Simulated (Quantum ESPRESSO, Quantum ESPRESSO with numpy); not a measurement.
# Carriers in BAs, part 4 of 4

Aim: where do the bands of BAs have their extrema, how heavy are electrons and holes, and what Seebeck coefficient follows?

Quantum ESPRESSO 7.5; DFT LDA, scalar-relativistic, plane waves, PseudoDojo norm-conserving pseudopotentials.

So far, gap on the ground-state mesh (eV): step 2 (a first look on a coarse mesh) 1.24; step 3 (ground state) 1.14.

## 7. Effective masses

The curvature is taken from levels at small steps around each extremum, in 13 directions and at two step lengths.

File bands.in:

```
 &control
  verbosity = 'high'
    calculation='bands',
    prefix='x',
    outdir='./tmp',
    pseudo_dir='./pseudo',
 /
 &system
  nbnd = 17
    ibrav=0,
    nat=2,
    ntyp=2,
    ecutwfc=80.0,
    occupations='fixed',
 /
 &electrons
  diago_full_acc = .true.
  diago_thr_init = 1.0d-9
    conv_thr=1.0d-12,
    mixing_beta=0.7,
    electron_maxstep=100,
 /
ATOMIC_SPECIES
 B      10.8100  B.upf
 As     74.9216  As.upf
CELL_PARAMETERS angstrom
     0.000000000    2.388500000    2.388500000
     2.388500000    0.000000000    2.388500000
     2.388500000    2.388500000    0.000000000
ATOMIC_POSITIONS crystal
 B      0.000000000   0.000000000   0.000000000
 As     0.750000000   0.750000000   0.750000000
K_POINTS crystal
 106
   0.000000000  0.400200968  0.400200968 1
   0.000000000  0.415406631  0.415406631 1
   0.015205663  0.400200968  0.415406631 1
   0.015205663  0.415406631  0.400200968 1
   0.010752028  0.410952995  0.421705023 1
  -0.010752028  0.410952995  0.400200968 1
   0.010752028  0.421705023  0.410952995 1
  -0.010752028  0.400200968  0.410952995 1
      [... 98 more points cut here ...]
```

Command:

```
> OMP_NUM_THREADS=1 mpirun -n 8 pw.x -nk 8 -in bands.in > bands.out
```

The program printed:

```text
[banner, memory and clock lines left out]
Program PWSCF v.7.5

     Atomic positions and unit cell read from directory:
     ./tmp/x.save/

     Message from routine setup:
     using ibrav=0 with symmetry is DISCOURAGED, use correct ibrav instead

     G-vector sticks info

     bravais-lattice index     =            0
     lattice parameter (alat)  =       6.3832  a.u.
     unit-cell volume          =     183.9087 (a.u.)^3
     number of atoms/cell      =            2
     number of atomic types    =            2
     number of electrons       =        18.00
     number of Kohn-Sham states=           17
     kinetic-energy cutoff     =      80.0000  Ry
     charge density cutoff     =     320.0000  Ry
     Exchange-correlation= SLA  PW   NOGX NOGC
                           (   1   4   0   0   0   0   0)

     celldm(1)=   6.383210  celldm(2)=   0.000000  celldm(3)=   0.000000
     celldm(4)=   0.000000  celldm(5)=   0.000000  celldm(6)=   0.000000

     crystal axes: (cart. coord. in units of alat)
               a(1) = (   0.000000   0.707107   0.707107 )
               a(2) = (   0.707107   0.000000   0.707107 )
               a(3) = (   0.707107   0.707107   0.000000 )

     reciprocal axes: (cart. coord. in units 2 pi/alat)
               b(1) = ( -0.707107  0.707107  0.707107 )
               b(2) = (  0.707107 -0.707107  0.707107 )
               b(3) = (  0.707107  0.707107 -0.707107 )

     PseudoPot. # 1 for B  read from file:
     ./pseudo/B.upf
     Pseudo is Norm-conserving + core correction, Zval =  3.0
     Using radial grid of 1498 points,  4 beta functions with:
                l(1) =   0
                l(2) =   0
                l(3) =   1
                l(4) =   1

     PseudoPot. # 2 for As read from file:
     ./pseudo/As.upf
     Pseudo is Norm-conserving + core correction, Zval = 15.0
     Using radial grid of 1326 points,  6 beta functions with:
                l(1) =   0
                l(2) =   0
                l(3) =   1
                l(4) =   1
                l(5) =   2
                l(6) =   2

     atomic species   valence    mass     pseudopotential
     B                 3.00    10.81000     B ( 1.00)
     As               15.00    74.92160     As( 1.00)

     24 Sym. Ops. (no inversion) found

   Cartesian axes

     site n.     atom                  positions (alat units)
         1        B      tau(   1) = (   0.0000000   0.0000000   0.0000000  )
         2        As     tau(   2) = (   1.0606602   1.0606602   1.0606602  )

   Crystallographic axes

     site n.     atom                  positions (cryst. coord.)
         1        B      tau(   1) = (  0.0000000  0.0000000  0.0000000  )
         2        As     tau(   2) = (  0.7500000  0.7500000  0.7500000  )

     number of k points=   106
                       cart. coord. in units 2pi/alat
        k(    1) = (   0.5659696  -0.0000000   0.0000000), wk =   0.0188679
        k(    2) = (   0.5874737  -0.0000000   0.0000000), wk =   0.0188679
        k(    3) = (   0.5659696   0.0215041   0.0000000), wk =   0.0188679
        k(    4) = (   0.5659696  -0.0000000   0.0215041), wk =   0.0188679
        k(    5) = (   0.5811753   0.0152057  -0.0000000), wk =   0.0188679
        k(    6) = (   0.5811753  -0.0152057  -0.0000000), wk =   0.0188679
        [...]

                       cryst. coord.
        k(    1) = (   0.0000000   0.4002010   0.4002010), wk =   0.0188679
        k(    2) = (  -0.0000000   0.4154066   0.4154066), wk =   0.0188679
        k(    3) = (   0.0152057   0.4002010   0.4154066), wk =   0.0188679
        k(    4) = (   0.0152057   0.4154066   0.4002010), wk =   0.0188679
        k(    5) = (   0.0107520   0.4109530   0.4217050), wk =   0.0188679
        k(    6) = (  -0.0107520   0.4109530   0.4002010), wk =   0.0188679
        [...]

     Dense  grid:    17933 G-vectors     FFT dimensions: (  40,  40,  40)

     Dynamical RAM for                 wfc:       0.58 MB

     Dynamical RAM for     wfc (w. buffer):       0.58 MB

     Dynamical RAM for           str. fact:       0.55 MB

     Dynamical RAM for           local pot:       0.00 MB

     Dynamical RAM for          nlocal pot:       0.88 MB

     Dynamical RAM for                qrad:       2.87 MB

     Dynamical RAM for          rho,v,vnew:       2.29 MB

     Dynamical RAM for           G-vectors:       1.16 MB

     Dynamical RAM for          h,s,v(r/c):       0.05 MB

     Dynamical RAM for          <psi|beta>:       0.01 MB

     Dynamical RAM for                 psi:       1.15 MB

     Dynamical RAM for                hpsi:       1.15 MB

     Dynamical RAM for      wfcinit/wfcrot:       1.16 MB

     The potential is recalculated from file :
     ./tmp/x.save/charge-density

     Starting wfcs are   13 randomized atomic wfcs +    4 random wfcs

     Band Structure Calculation
     Davidson diagonalization with overlap

     Computing kpt #:     1  of    14 on this pool

     Computing kpt #:     2  of    14 on this pool

     Computing kpt #:     3  of    14 on this pool

     Computing kpt #:     4  of    14 on this pool

     Computing kpt #:     5  of    14 on this pool

     Computing kpt #:     6  of    14 on this pool

     Computing kpt #:     7  of    14 on this pool

     Computing kpt #:     8  of    14 on this pool

     Computing kpt #:     9  of    14 on this pool

     Computing kpt #:    10  of    14 on this pool

     Computing kpt #:    11  of    14 on this pool

     Computing kpt #:    12  of    14 on this pool

     Computing kpt #:    13  of    14 on this pool

     Computing kpt #:    14  of    14 on this pool

     ethr =  1.00E-09,  avg # of iterations = 45.5

     End of band structure calculation

          k = 0.5660-0.0000 0.0000 (  2217 PWs)   bands (ev):

   -24.9037 -24.8849 -24.8849 -24.8827 -24.8720  -1.1141   3.8078   7.2165
     7.2165  12.2002  13.2728  21.3749  21.3749  23.2204  27.6646  28.2425
    30.1974

          k = 0.5875-0.0000 0.0000 (  2229 PWs)   bands (ev):

   -24.9038 -24.8845 -24.8845 -24.8829 -24.8719  -0.9137   3.5329   7.1535
     7.1535  12.2057  13.1105  21.6126  21.6126  23.3572  27.8148  28.5430
    29.9192

          k = 0.5660 0.0215 0.0000 (  2227 PWs)   bands (ev):

   -24.9037 -24.8850 -24.8849 -24.8826 -24.8720  -1.1110   3.8067   7.1988
     7.2092  12.2285  13.2958  21.3220  21.3740  23.2337  27.6388  28.2269
    30.1637

          k = 0.5660-0.0000 0.0215 (  2227 PWs)   bands (ev):

   -24.9037 -24.8850 -24.8849 -24.8826 -24.8720  -1.1110   3.8067   7.1988
     7.2092  12.2285  13.2958  21.3220  21.3740  23.2337  27.6388  28.2269
    30.1637

     [... levels at further points cut ...]
          k = 0.0093-0.0093-0.0093 (  2229 PWs)   bands (ev):

   -24.8991 -24.8991 -24.8991 -24.8774 -24.8774  -4.3293  11.0277  11.0538
    11.0538  14.3324  14.3324  14.3335  15.7266  20.4517  24.2604  24.2604
    25.4213

     XML data file, pseudopotentials, collected wavefunctions
```

It took 7.4 s on 8 MPI ranks of Arm Neoverse V1, shared host; peak memory 0.09 GiB.

Numbers from this step:

```
gap                             : 1.140 eV
least direct gap at the extrema : 3.265 eV
```

Principal masses from central differences at 0.008 and 0.03 1/Å; none where several bands meet, where no mass tensor could be fitted or where the gap at the point is too small for a parabola; 0.04 and 0.08 1/Å away from Γ, extrapolated to zero step, since the plane-wave count jumps with k. Band extrema:

| band | point | k1 | k2 | k3 | valleys in the zone | degeneracy | E - E_VBM (eV) | direct gap there (eV) | m1 (m_e) | m2 (m_e) | m3 (m_e) | DOS mass of one valley (m_e) | conductivity mass (m_e) | non-parabolicity (1/eV) |
| --- | --- | --- | --- | --- | --- | --- | --- | --- | --- | --- | --- | --- | --- | --- |
| conduction | Γ-X 0.80 | 0 | 0.4002 | 0.4002 | 6 | 1 | 1.14 | 4.984 | 0.214 | 0.214 | 1.12 | 0.372 | 0.293 | - |
| valence | Γ | 0 | 0 | 0 | 1 | 3 | 0 | 3.265 | - | - | - | - | - | - |

Cartesian directions of the cell. Directional masses, by row:

| band | point | branch from the edge | offset from the edge (eV) | m along 100 (m_e) | m along 010 (m_e) | m along 001 (m_e) | m along 110 (m_e) | m along 101 (m_e) | m along 011 (m_e) | m along 111 (m_e) |
| --- | --- | --- | --- | --- | --- | --- | --- | --- | --- | --- |
| conduction | Γ-X 0.80 | 1 | 0 | 1.12 | 0.214 | 0.214 | 0.36 | 0.36 | 0.214 | 0.293 |
| valence | Γ | 1 | 0 | 0.234 | 0.234 | 0.234 | 1.9 | 1.9 | 1.9 | 0.563 |
| valence | Γ | 2 | 0 | 0.234 | 0.234 | 0.234 | 0.234 | 0.234 | 0.234 | 0.563 |
| valence | Γ | 3 | 0 | 0.225 | 0.225 | 0.225 | 0.122 | 0.122 | 0.122 | 0.106 |

Band alignment, in eV, zero at the valence-band maximum:

|  | energy (eV) |
| --- | --- |
| conduction Γ-X 0.80 | 1.14 |
| valence Γ | 0.00 |
| valence Γ | 0.00 |
| valence Γ | 0.00 |

The refined gap is 1.140 eV, within a few meV of the value on the ground-state mesh. The valence top is threefold here, which spin–orbit coupling would split.

## 8. Transport from the interpolated bands

Boltzmann transport with one relaxation time: doping only moves the chemical potential, and τ drops out of the Seebeck and Hall coefficients.

This step: DFT LDA, scalar-relativistic, plane waves, PseudoDojo norm-conserving pseudopotentials (Quantum ESPRESSO with numpy post-processing).

This step gave:

| Item | Value |
| --- | --- |
| hole density-of-states mass at 300 K | 0.831 m_e, all valleys |
| electron density-of-states mass at 300 K | 1.2 m_e, all valleys; rough where light |
| gap used | 1.140 eV |

Rigid bands, constant relaxation time; rows that the mesh does not resolve are left out; x, y and z agree. Transport, by row, the first 40 of 48 rows:

| T (K) | doping (cm^-3, + holes) | mu - E_VBM (eV) | S x (uV/K) | sigma/tau x (1/(Ω m s)) | kappa_e/tau x (W/(m K s)) | S² sigma/tau x (W/(m K² s)) | R_H, B along z (cm³/C) | Lorenz number (1e-8 V²/K²) | conductivity mass (m_e) | minority/majority carriers | mean S with tau ~ 1/DOS (uV/K) |
| --- | --- | --- | --- | --- | --- | --- | --- | --- | --- | --- | --- |
| 300 | -1.00e21 | 1.404 | -40.5 | 7.47e19 | 5.40e14 | 1.22e11 | -0.00457 | 2.41 | 0.377 | 4.90e-26 | -16.2 |
| 300 | -3.00e20 | 1.263 | -80.9 | 2.55e19 | 1.68e14 | 1.67e11 | -0.0176 | 2.2 | 0.332 | 3.80e-23 | -49.2 |
| 300 | -1.00e20 | 1.193 | -145.5 | 8.83e18 | 5.30e13 | 1.87e11 | -0.0539 | 2 | 0.319 | 1.70e-21 | -107.8 |
| 300 | -3.00e19 | 1.145 | -237 | 2.68e18 | 1.50e13 | 1.51e11 | -0.18 | 1.86 | 0.315 | 3.70e-20 | -196.7 |
| 300 | -1.00e19 | 1.112 | -328.3 | 8.96e17 | 4.88e12 | 9.65e10 | -0.541 | 1.81 | 0.315 | 4.00e-19 | -286.8 |
| 300 | -3.00e18 | 1.079 | -430.8 | 2.69e17 | 1.45e12 | 4.99e10 | -1.8 | 1.8 | 0.314 | 4.70e-18 | -388.9 |
| 300 | -1.00e18 | 1.05 | -525.2 | 8.96e16 | 4.82e11 | 2.47e10 | -5.41 | 1.79 | 0.314 | 4.30e-17 | -483.1 |
| 300 | -1.00e17 | 0.9905 | -723.4 | 8.96e15 | 4.81e10 | 4.69e9 | -54.1 | 1.79 | 0.314 | 4.40e-15 | -681.3 |
| 300 | 1.00e17 | 0.1356 | 700.4 | 1.01e16 | 6.17e10 | 4.95e9 | 55.9 | 2.04 | 0.279 | 4.30e-15 | 611.7 |
| 300 | 1.00e18 | 0.0757 | 502.5 | 1.01e17 | 6.16e11 | 2.55e10 | 5.58 | 2.03 | 0.279 | 4.30e-17 | 414.1 |
| 300 | 3.00e18 | 0.0465 | 408.9 | 3.04e17 | 1.84e12 | 5.07e10 | 1.85 | 2.03 | 0.279 | 4.60e-18 | 321.3 |
| 300 | 1.00e19 | 0.0127 | 308.9 | 1.02e18 | 6.09e12 | 9.70e10 | 0.548 | 2 | 0.277 | 3.70e-19 | 224.5 |
| 300 | 3.00e19 | -0.0223 | 223 | 3.06e18 | 1.77e13 | 1.52e11 | 0.177 | 1.93 | 0.276 | 3.20e-20 | 150.7 |
| 300 | 1.00e20 | -0.0719 | 135.1 | 1.00e19 | 5.71e13 | 1.84e11 | 0.0502 | 1.89 | 0.28 | 1.40e-21 | 101 |
| 300 | 3.00e20 | -0.1506 | 65.7 | 2.85e19 | 1.86e14 | 1.23e11 | 0.0157 | 2.18 | 0.297 | 2.30e-23 | 47.3 |
| 300 | 1.00e21 | -0.3318 | 30.8 | 8.32e19 | 5.92e14 | 7.91e10 | 0.00465 | 2.37 | 0.339 | 6.10e-27 | 15.3 |
| 600 | -1.00e21 | 1.393 | -82.1 | 7.38e19 | 1.02e15 | 4.98e11 | -0.00445 | 2.31 | 0.382 | 1.30e-13 | -42 |
| 600 | -3.00e20 | 1.243 | -145.1 | 2.44e19 | 3.01e14 | 5.14e11 | -0.017 | 2.06 | 0.346 | 8.10e-12 | -97.9 |
| 600 | -1.00e20 | 1.156 | -225.3 | 8.41e18 | 9.69e13 | 4.27e11 | -0.0523 | 1.92 | 0.335 | 1.30e-10 | -175.9 |
| 600 | -3.00e19 | 1.083 | -323.7 | 2.55e18 | 2.85e13 | 2.67e11 | -0.176 | 1.86 | 0.331 | 1.80e-9 | -273.5 |
| 600 | -1.00e19 | 1.022 | -416.8 | 8.54e17 | 9.43e12 | 1.48e11 | -0.528 | 1.84 | 0.33 | 1.70e-8 | -366.3 |
| 600 | -3.00e18 | 0.959 | -520 | 2.56e17 | 2.82e12 | 6.93e10 | -1.76 | 1.84 | 0.33 | 2.00e-7 | -469.4 |
| 600 | -1.00e18 | 0.9019 | -614.6 | 8.55e16 | 9.41e11 | 3.23e10 | -5.29 | 1.83 | 0.33 | 1.80e-6 | -563.9 |
| 600 | -1.00e17 | 0.7827 | -812.4 | 8.55e15 | 9.98e10 | 5.65e9 | -52.8 | 1.94 | 0.33 | 1.80e-4 | -761.6 |
| 600 | 1.00e17 | 0.3368 | 790 | 9.76e15 | 1.05e11 | 6.09e9 | 50.5 | 1.79 | 0.289 | 1.80e-4 | 731.1 |
| 600 | 1.00e18 | 0.2175 | 592 | 9.76e16 | 1.00e12 | 3.42e10 | 5.05 | 1.71 | 0.289 | 1.80e-6 | 533.2 |
| 600 | 3.00e18 | 0.1603 | 497.5 | 2.93e17 | 3.00e12 | 7.24e10 | 1.68 | 1.71 | 0.289 | 2.00e-7 | 439.3 |
| 600 | 1.00e19 | 0.0966 | 394.4 | 9.74e17 | 1.00e13 | 1.52e11 | 0.503 | 1.71 | 0.289 | 1.70e-8 | 337.8 |
| 600 | 3.00e19 | 0.0356 | 301.4 | 2.91e18 | 3.01e13 | 2.65e11 | 0.166 | 1.72 | 0.29 | 1.80e-9 | 249.3 |
| 600 | 1.00e20 | -0.0409 | 202.7 | 9.58e18 | 1.02e14 | 3.93e11 | 0.0488 | 1.78 | 0.294 | 1.20e-10 | 161.5 |
| 600 | 3.00e20 | -0.1374 | 121 | 2.76e19 | 3.27e14 | 4.03e11 | 0.0157 | 1.98 | 0.307 | 6.20e-12 | 88.6 |
| 600 | 1.00e21 | -0.3248 | 60.6 | 8.21e19 | 1.12e15 | 3.01e11 | 0.00466 | 2.28 | 0.343 | 5.00e-14 | 33.3 |
| 900 | -1.00e21 | 1.375 | -119.4 | 7.28e19 | 1.46e15 | 1.04e12 | -0.0043 | 2.22 | 0.387 | 2.70e-9 | -70.1 |
| 900 | -3.00e20 | 1.209 | -194.8 | 2.34e19 | 4.32e14 | 8.89e11 | -0.0161 | 2.05 | 0.361 | 7.60e-8 | -139.1 |
| 900 | -1.00e20 | 1.1 | -280.1 | 8.00e18 | 1.41e14 | 6.28e11 | -0.0499 | 1.96 | 0.352 | 9.30e-7 | -223 |
| 900 | -3.00e19 | 0.9984 | -380.4 | 2.42e18 | 4.21e13 | 3.51e11 | -0.168 | 1.93 | 0.349 | 1.20e-5 | -322.9 |
| 900 | -1.00e19 | 0.9106 | -473.9 | 8.10e17 | 1.42e13 | 1.82e11 | -0.505 | 1.95 | 0.348 | 1.10e-4 | -416.2 |
| 900 | -3.00e18 | 0.8165 | -575 | 2.44e17 | 5.08e12 | 8.06e10 | -1.68 | 2.31 | 0.347 | 0.0012 | -516.6 |
| 900 | -1.00e18 | 0.7317 | -650.6 | 8.30e16 | 4.01e12 | 3.51e10 | -4.81 | 5.37 | 0.343 | 0.011 | -586.3 |
| 900 | -1.00e17 | 0.5914 | -294.4 | 1.96e16 | 1.13e13 | 1.70e9 | -7.13 | 64.1 | - | 0.4 | -144.6 |

Mean of the diagonal. Table of Seebeck coefficient by p-type doping:

| p-type doping (cm^-3) | 300 K (μV/K) | 600 K (μV/K) | 900 K (μV/K) |
| --- | --- | --- | --- |
| 1.0e17 | 700 | 790 | 358 |
| 1.0e18 | 502 | 592 | 624 |
| 3.0e18 | 409 | 498 | 545 |
| 1.0e19 | 309 | 394 | 443 |
| 3.0e19 | 223 | 301 | 349 |
| 1.0e20 | 135 | 203 | 249 |
| 3.0e20 | 65.7 | 121 | 163 |
| 1.0e21 | 30.8 | 60.6 | 88.4 |

The density of states by energy, zero at the valence-band maximum; read off at these points:

energy (eV), density of states (states/eV/cell) and a bar:
```
    -1.50      0.482 #####################
    -1.42      0.518 #######################
    -1.40      0.443 ###################
    -1.30      0.430 ###################
    -1.20      0.417 ##################
    -1.10      0.377 ################
    -1.00      0.361 ################
    -0.90      0.300 #############
    -0.80      0.252 ###########
    -0.70      0.194 ########
    -0.60      0.161 #######
    -0.50      0.140 ######
    -0.40      0.154 #######
    -0.30      0.113 #####
    -0.20      0.088 ####
    -0.10      0.070 ###
     0.00      0.004 
     0.10      0.000 
     0.20      0.000 
     0.30      0.000 
     0.40      0.000 
     0.50      0.000 
     0.60      0.000 
     0.70      0.000 
     0.80      0.000 
     0.90      0.000 
     1.00      0.000 
     1.10      0.000 
     1.20      0.059 ###
     1.30      0.095 ####
     1.40      0.179 ########
     1.50      0.264 ############
     1.60      0.309 #############
     1.70      0.317 ##############
     1.80      0.382 #################
     1.90      0.408 ##################
     1.98      0.485 #####################
     2.00      0.413 ##################
     2.06      0.517 #######################
     2.10      0.477 #####################
     2.20      0.510 ######################
     2.30      0.577 #########################
     2.40      0.563 #########################
     2.50      0.582 #########################
     2.52      0.664 #############################
     2.58      0.687 ##############################
     2.60      0.601 ##########################
```

The hot, lightly doped rows show conduction by both carriers. Its onset is set by the gap, which a semilocal level does not get right.

Settings: bands on 24×24×24 points, 2526 star functions (5 a point), sums on 120×120×120; no shift of the gap.

The thermal density-of-states mass of electrons, 1.2 mₑ, agrees with 1.2 mₑ from the curvature and the valley count.

## 9. Outcome

```yaml
gap: 1.140 eV, indirect
valence_band_maximum: Γ
conduction_band_minimum: Γ–X at 0.80
electron_masses_m: 0.214, 0.214, 1.12
electron_valleys: 6
hole_masses_along_100_from_the_top_branch_down_m: 0.234, 0.234, 0.225
hole_masses_along_111_from_the_top_branch_down_m: 0.563, 0.563, 0.106
seebeck_coefficient_at_300_k_n_type_1e19_cm_minus3_x_y_z: -328, -328, -328 µV/K
seebeck_coefficient_at_300_k_p_type_1e19_cm_minus3_x_y_z: 309, 309, 309 µV/K
```

What this shows: BAs has an indirect gap of 1.14 eV at this level, from Γ to Γ–X at 0.80, with conductivity masses of 0.29 mₑ (from the curvature) for electrons and 0.28 mₑ (thermal average) for holes. The conduction valley is strongly anisotropic: its heaviest mass is 5.2 times its lightest. The valence top is 3-fold degenerate, so holes have several branches whose masses depend on direction. Spin–orbit coupling, left out here, would split a branch off, which lowers the hole density of states and the p-type Seebeck coefficient. At 1e20 cm⁻³ and 300 K the power factor over τ is about equal for electrons and holes. At low doping and high temperature, carriers excited across this gap cut the Seebeck coefficient and raise the Lorenz number. Between 1e17 and 1e18 cm⁻³ the Seebeck coefficient of holes falls by 198 µV/K, the (k/e) ln 10 = 198 µV/K a decade of a non-degenerate gas. Semilocal functionals usually give gaps that are too small, and light masses that are too light along with them. Spin–orbit coupling is left out, which can shift and split bands of the heavier elements.

Comparison with the measured values:

| quantity | measured | LDA PseudoDojo norm-conserving, Quantum ESPRESSO |
| --- | --- | --- |
| band gap (least gap) (eV) | 1.82 | 1.14 (-0.68 eV) |

Measured values from arxiv:1911.11281 (2019).

Verdict: The band gap is off by -0.68 eV: a clear miss. Local and semilocal functionals usually give gaps below the measured ones. An optical gap can lie under the band gap by the exciton's binding. Zero-point and thermal motion shift the measured gap.

[Launcher and loader lines and one remark on files are left out of these logs.]

[Logs are printed without paths, hosts, clocks, repeated set-up lines and the standing remarks that a program may print on its own settings, such as how far it seeks lower states.]

[Hosts, paths, dates, database ids (printed as entryN), source tags and the programs' standing remarks are cut or masked in the printed files.]
